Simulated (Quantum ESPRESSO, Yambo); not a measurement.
Planning a run of Yambo 5.3.0 on CaS (Oldhamite). The input:

```
HF_and_locXC
gw0
dyson
ppa
em1d
rim_cut
RandQpts= 1000000
RandGvec= 1 RL
EXXRLvcs= 56 Ry
VXCRLvcs= 224 Ry
Chimod= "HARTREE"
% BndsRnXp
 1 | 112 |
%
NGsBlkXp= 12 Ry
% LongDrXp
 1 | 1 | 1 |
%
% GbndRnge
 1 | 112 |
%
DysSolver= "n"
ExtendOut
PPAPntXp= 27.21138 eV
% QPkrange
 1 | 8 | 5 | 12 |
%
GfnQPdb= "E < ./gw2/ndb.QP"
```

The database entry behind the starting cell differs from later determinations by our own check (0.1 to 0.3 % short, probably kX units), so it need not match the best structure at ambient conditions.

```sh
OMP_NUM_THREADS=1 mpirun -n 4 yambo -F gw3.in -J gw3,gw1_W -C gw3 > gw3.log
```

The stored states that it reads are on a 4×4×4 mesh. Symmetry: Fm-3m, No. 225, cubic system. The conventional cell has a = 5.686 Å, b = 5.686 Å, c = 5.686 Å, α = 90.00°, β = 90.00°, γ = 90.00°. Nearest to Ca lie 6 S at 2.84 Å. Nearest to S lie 6 Ca at 2.84 Å. Farther neighbours and most contacts between anions are not listed.

**Question.** Estimate wall time and host memory on 4 MPI ranks of Intel Xeon Platinum 8259CL at 2.50GHz (Skylake/Cascade Lake), shared host.

It took 6.5 min; on shared hardware allow 3.2 min to 13 min. Peak host memory was 1.4 GiB.

The screening grows as filled bands × empty bands × pairs of k points, times the square of the screening basis for the matrix.

[Paths, hosts, dates, memory and timing lines, banners, echoed tables and standing remarks are left out of the program output.]

[Logs are printed without paths, hosts, clocks, repeated set-up lines and the standing remarks that a program may print on its own settings, such as how far it seeks lower states.]

[Runs of the session that timed out or met a known fault of the program may be left out.]

[Hosts, paths, dates, database ids (printed as entryN), source tags and the programs' standing remarks are cut or masked in the printed files.]

[This study's Quantum ESPRESSO runs used version 7.5.]
